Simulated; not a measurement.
# Lattice dynamics of ZrO2 (Cubic zirconia, Fm-3m), part 2 of 2

Wanted: phonon frequencies of ZrO2 (Cubic zirconia, Fm-3m) and what follows from them.

DFT LDA, scalar-relativistic, plane waves, PAW; PAW set soft_1.

So far. Step 3 (Tight relaxation): The forces vanish by symmetry and the pressure is -0.004 GPa, within the tolerances set. The cell now holds 10.58 Å³/atom. Step 4 (Zone-centre response): Before it was imposed, the acoustic sum rule was missed by 1.1e-4 eV/Å² and the charge sum rule by 2.0e-6 e. Small misses are needed for a sound result but don't prove that mesh and cutoff are converged. The lowest optical mode is real, 262 cm⁻¹. The relaxed cell has a = 5.026 Å (conventional setting).

The database entry behind the starting cell differs from later determinations by our own check (about 0.5 % short), so it need not match the best structure at ambient conditions.

## 5. Response at finite wavevector (continued)

The partial phonon density of states has structure finer than the step of the table below, so its rows give means over 50 cm⁻¹, whole bins alone (the curve runs from -198 to 722 cm⁻¹). Peaks (cm⁻¹: height): O 282.5: 0.0154, 577.6: 0.0386, 658.6: 0.0184; Zr 132.1: 0.0472, 247.8: 0.0142.

Phonopy on the run's constants, 19x19x19 mesh, Gaussian sigma 6.6 cm-1. Interpolated from a 4×4×4 q mesh. The partial phonon density of states by wavenumber; means over each step; values in 1/cm⁻¹/cell:

| wavenumber (cm⁻¹) | O | Zr |
| --- | --- | --- |
| -150 | 4.5e-4 | 1.2e-6 |
| -100 | 4.3e-4 | 6.5e-6 |
| -50 | 4.6e-4 | 1.6e-5 |
| 0 | 8.8e-5 | 4.1e-5 |
| 50 | 5.1e-4 | 9.9e-4 |
| 100 | 0.00173 | 0.00966 |
| 150 | 0.00271 | 0.0213 |
| 200 | 0.00166 | 0.00583 |
| 250 | 0.00750 | 0.0109 |
| 300 | 0.0132 | 0.00615 |
| 350 | 0.0101 | 0.00284 |
| 400 | 0.0103 | 6.2e-4 |
| 450 | 0.00847 | 3.2e-4 |
| 500 | 0.0112 | 7.8e-5 |
| 550 | 0.0206 | 5.7e-5 |
| 600 | 0.0135 | 1.1e-4 |
| 650 | 0.0144 | 0.00102 |

Symmetry leaves 8 wavevectors to solve. The lowest mode among them, the acoustic zeros apart, lies at q = (0, -0.5, -0.5) and is imaginary, 193.0i cm⁻¹, so the energy falls along it.

## 6. Finite displacements in a supercell

Finite displacements in a 2×2×2 supercell give force constants from forces alone. They are exact at the wavevectors that the supercell holds, where they check the linear-response result.

Input file input.yaml:

```yaml
crystal:
  lattice:
    - [0.0, 2.5132368854, 2.5132368854]
    - [2.5132368854, 0.0, 2.5132368854]
    - [2.5132368854, 2.5132368854, 0.0]
  atoms:
    - { symbol: Zr, position: [0.0, 0.0, 0.0] }
    - { symbol: O, position: [0.25, 0.25, 0.25] }
    - { symbol: O, position: [0.75, 0.75, 0.75] }
kpoints:
  mp_grid: { grid: [8, 8, 8] }
hamiltonian:
  xc: lda
  pseudopotentials: { kind: paw, paw: { folder: soft_1 }, xc_functional: pbe }
scf:
  occupations: { method: fixed }
output:
  eigenvalues: true
phonons:
  method: fd
  supercell: [2, 2, 2]
  temperatures: { t_max: 1000, t_step: 50 }
  qpath:
    path:
      - [[0.0, 0.0, 0.0], [0.5, 0.0, 0.5], [0.625, 0.25, 0.625]]
      - [[0.375, 0.375, 0.75], [0.0, 0.0, 0.0], [0.5, 0.5, 0.5], [0.5, 0.25, 0.75], [0.5, 0.0, 0.5]]
    npoints: 10
  non_analytic_term:
    high_frequency_dielectric_tensor: [[5.8014, 0.0, 0.0], [0.0, 5.8014, 0.0], [0.0, 0.0, 5.8014]]
    born_effective_charges:
      - { species: Zr, tensor: [[5.7433, 0.0, 0.0], [0.0, 5.7433, 0.0], [0.0, 0.0, 5.7433]] }
      - { species: O, tensor: [[-2.8717, 0.0, 0.0], [0.0, -2.8717, 0.0], [0.0, 0.0, -2.8717]] }
      - { species: O, tensor: [[-2.8717, 0.0, 0.0], [0.0, -2.8717, 0.0], [0.0, 0.0, -2.8717]] }
    source: "zone-centre run at this cell"
```

On the command line:

```bash
$ dft run input.yaml --threads 8 --pin off --max-ram 16384MiB --backend cpu --events-out ev --progress --plain --runs-dir out
```

It took 13 s on 8 threads of Arm Neoverse V2, shared host; peak memory 1.5 GiB.

Numbers from this step:

```yaml
atoms_in_the_supercell: 24
sum_rule_residual_before_enforcement: 2.07e-4 eV/Å²
```

Interpolated from a 2×2×2 supercell, rough between the solved points, with the LO-TO term (at Γ the limit along the path; where Γ stands inside the path, tables give the limit on arrival). The phonon branches at the labelled points (cm⁻¹):

| point | branch 1 | branch 2 | branch 3 | branch 4 | branch 5 | branch 6 | branch 7 | branch 8 | branch 9 |
| --- | --- | --- | --- | --- | --- | --- | --- | --- | --- |
| Γ | 0 | 0 | 0 | 262 | 262 | 580 | 580 | 580 | 664 |
| halfway | 104 | 104 | 261 | 296 | 296 | 398 | 578 | 578 | 679 |
| X | -193 | 138 | 138 | 319 | 319 | 359 | 562 | 562 | 692 |
| halfway | -158 | 139 | 160 | 325 | 327 | 351 | 559 | 566 | 683 |
| U | 82 | 141 | 205 | 303 | 350 | 364 | 545 | 577 | 661 |
| jump to K | 82 | 141 | 205 | 303 | 350 | 364 | 545 | 577 | 661 |
| halfway | 132 | 134 | 223 | 285 | 412 | 491 | 498 | 592 | 630 |
| Γ | 0 | 0 | 0 | 262 | 262 | 580 | 580 | 580 | 664 |
| halfway | 112 | 112 | 190 | 345 | 345 | 543 | 543 | 547 | 631 |
| L | 126 | 126 | 267 | 408 | 408 | 515 | 515 | 515 | 594 |
| halfway | 136 | 205 | 260 | 311 | 321 | 454 | 502 | 607 | 614 |
| W | 142 | 194 | 204 | 261 | 261 | 472 | 472 | 630 | 633 |
| halfway | -115 | 140 | 180 | 292 | 328 | 378 | 540 | 584 | 675 |
| X | -193 | 138 | 138 | 319 | 319 | 359 | 562 | 562 | 692 |

The phonon density of states has structure finer than the step of the table below, so its rows give means over 25 cm⁻¹, whole bins alone (the curve runs from -195 to 695 cm⁻¹). Peaks (cm⁻¹: height): 135.0: 0.0533, 265.0: 0.0237, 575.0: 0.0325.

Tetrahedra on a 22×22×22 mesh, mean over bins of 10 cm-1. Interpolated from a 2×2×2 supercell, rough between the solved points. The phonon density of states by wavenumber; means over each step:

wavenumber (cm⁻¹), phonon density of states (1/cm⁻¹/cell) and a bar:
```
     -175     0.0003 
     -150     0.0004 
     -125     0.0004 
     -100     0.0003 
      -75     0.0002 
      -50     0.0002 
      -25     0.0003 
        0     0.0003 
       25     0.0004 
       50     0.0010 #
       75     0.0026 ##
      100     0.0076 #######
      125     0.0306 ##############################
      150     0.0217 #####################
      175     0.0108 ##########
      200     0.0112 ###########
      225     0.0107 ##########
      250     0.0172 #################
      275     0.0195 ###################
      300     0.0215 #####################
      325     0.0177 #################
      350     0.0131 #############
      375     0.0118 ###########
      400     0.0118 ###########
      425     0.0091 #########
      450     0.0101 ##########
      475     0.0061 ######
      500     0.0116 ###########
      525     0.0142 ##############
      550     0.0149 ##############
      575     0.0255 #########################
      600     0.0193 ###################
      625     0.0158 ###############
      650     0.0133 #############
      675     0.0078 #######
```

At Γ the two methods differ by at most 0.0 cm⁻¹.

## 7. Summary of results

```
space group after relaxation (within 0.01 Å)            : Fm-3m
volume per atom                                         : 10.6 Å³
gap on the k-mesh                                       : 3.35 eV
highest optical mode at the zone centre (no LO-TO term) : 580 cm⁻¹
top of the zone-centre spectrum with the field          : 664 cm⁻¹
lowest optical zone-centre mode                         : 262 cm⁻¹
mean high-frequency dielectric constant                 : 5.80
mean static dielectric constant                         : 37.1
largest Born charge (third of the trace)                : 5.74 e
lowest mode on the q mesh (acoustic modes at Γ apart)   : -193 cm⁻¹
highest frequency on the path or at a solved wavevector : 692 cm⁻¹
imaginary modes on the 4×4×4 q mesh                     : yes
```

Modes are clearly imaginary (beyond 10i cm⁻¹) at 1 of the 8 irreducible wavevectors, most at q = (0, -0.5, -0.5) (193.0i cm⁻¹), so this structure is not a minimum of the energy. Without the field, the optical modes at Γ span 262 to 580 cm⁻¹. The highest mode in this list at Γ, 580.3 cm⁻¹, is mostly motion of O (100 % of the kinetic energy). With the macroscopic field of the longitudinal modes the top of the zone-centre spectrum lies at 664 cm⁻¹, against 580 cm⁻¹ without it. Lattice motion raises the mean dielectric constant from 5.801 to 37.14. The strongest infrared line is at 262 cm⁻¹. Finite displacements and linear response differ by 0.0 cm⁻¹ in the highest zone-centre mode. The program warns that the interpolation holds no quadrupole term, so branches close to Γ can be off in this crystal. The PAW files were made for PBE and serve the other functionals too. These are harmonic frequencies at zero temperature: anharmonic shifts, linewidths and thermal expansion are left out.

[Logs are printed without paths, hosts, clocks, repeated set-up lines and the standing remarks that a program may print on its own settings, such as how far it seeks lower states.]

[Hosts, paths, dates, database ids (printed as entryN), source tags and the programs' standing remarks are cut or masked in the printed files.]
